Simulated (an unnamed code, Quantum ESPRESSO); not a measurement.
The phonon branches computed for BeSe, space group F-43m.

Level of theory: DFT LDA, scalar-relativistic, plane waves, GBRV ultrasoft pseudopotentials, in Quantum ESPRESSO 7.5. Run with cutoff 45 Ry, 8×8×8 k-mesh, fixed occupations, 4×4×4 q-mesh, acoustic sum rule “simple”.

The database entry behind the starting cell differs from later determinations by our own check (about 1.3 % short), so it need not match the best structure at ambient conditions.

Matdyn.x, sum rule simple. Phonon branches along the path, in cm⁻¹:

```
    point  branch 1  branch 2  branch 3  branch 4  branch 5  branch 6
        Γ         0         0         0       523       523       583
  halfway       107       107       162       496       496       599
        X       138       138       223       480       480       622
  halfway       138       153       219       482       483       608
        U       134       178       207       488       488       577
jump to K       134       178       207       488       488       577
  halfway        91       127       166       510       515       565
        Γ         0         0         0       523       523       583
  halfway        77        77       160       513       513       581
        L        99        99       222       511       511       580
  halfway       126       153       210       494       514       554
        W       163       174       198       481       517       544
  halfway       151       152       215       481       489       593
        X       138       138       223       480       480       622
```

The phonon branches as a text plot (rows in cm⁻¹):

```
    610 |      **********                                     ***
    584 |******          *       *******************         *
    558 |                 *******                   ****** **
    532 |***                       *******                *
    506 |   ****            ********      ********************
    480 |       ************                           **********
    454 |
    428 |
    402 |
    376 |
    350 |
    324 |
    298 |
    272 |
    246 |
    220 |         ********                      *******      ****
    195 |        *        *****               **       ******
    169 |      **       **  *****           **         *******
    143 |     *   **********   * *         *         *****   ****
    117 |    * ***          *** ***       *        ****
     91 |   * *                ** **     *   *******
     65 |  ***                   ****   * ***
     39 | **                       **** **
     13 |**                          ***
         Γ           X  U|K            Γ         L        W     X
```

What are the main numbers here, and why do they look so?

With 2 atoms in the cell there are 6 branches, three of them acoustic and zero at Γ. The masses differ by a factor of 8.8 (Se against Be): the 3 top branches, three for each Be, split off, and on this path no mode lies between 223 and 480 cm⁻¹. On this path the spectrum ends at 622 cm⁻¹ (at X). No branch goes imaginary on this path.

Wall times in the study that this comes from, which may hold more runs than are used here (LDA, BeSe, 2 atoms, k-mesh 8×8×8, cutoff 45 Ry), on shared hosts:

| program | run | q-mesh | hardware | wall time |
| --- | --- | --- | --- | --- |
| Quantum ESPRESSO's pw.x | SCF | – | 2 MPI ranks of Arm Neoverse N1 | 13 s |
| Quantum ESPRESSO's ph.x | phonons by linear response | 4×4×4 | 2 MPI ranks of Arm Neoverse N1 | 57 min |
| Quantum ESPRESSO's matdyn.x | phonon dispersion | 4×4×4 | 1 thread of Arm Neoverse N1 | 0.51 s |

Each time is that of one step. Some steps read the files of earlier runs, which need not all be listed here.

[Host names and launcher messages were left out of these logs when they were recorded.]

[Logs are printed without paths, hosts, clocks, repeated set-up lines and the standing remarks that a program may print on its own settings, such as how far it seeks lower states.]

[Hosts, paths, dates, database ids (printed as entryN), source tags and the programs' standing remarks are cut or masked in the printed files.]
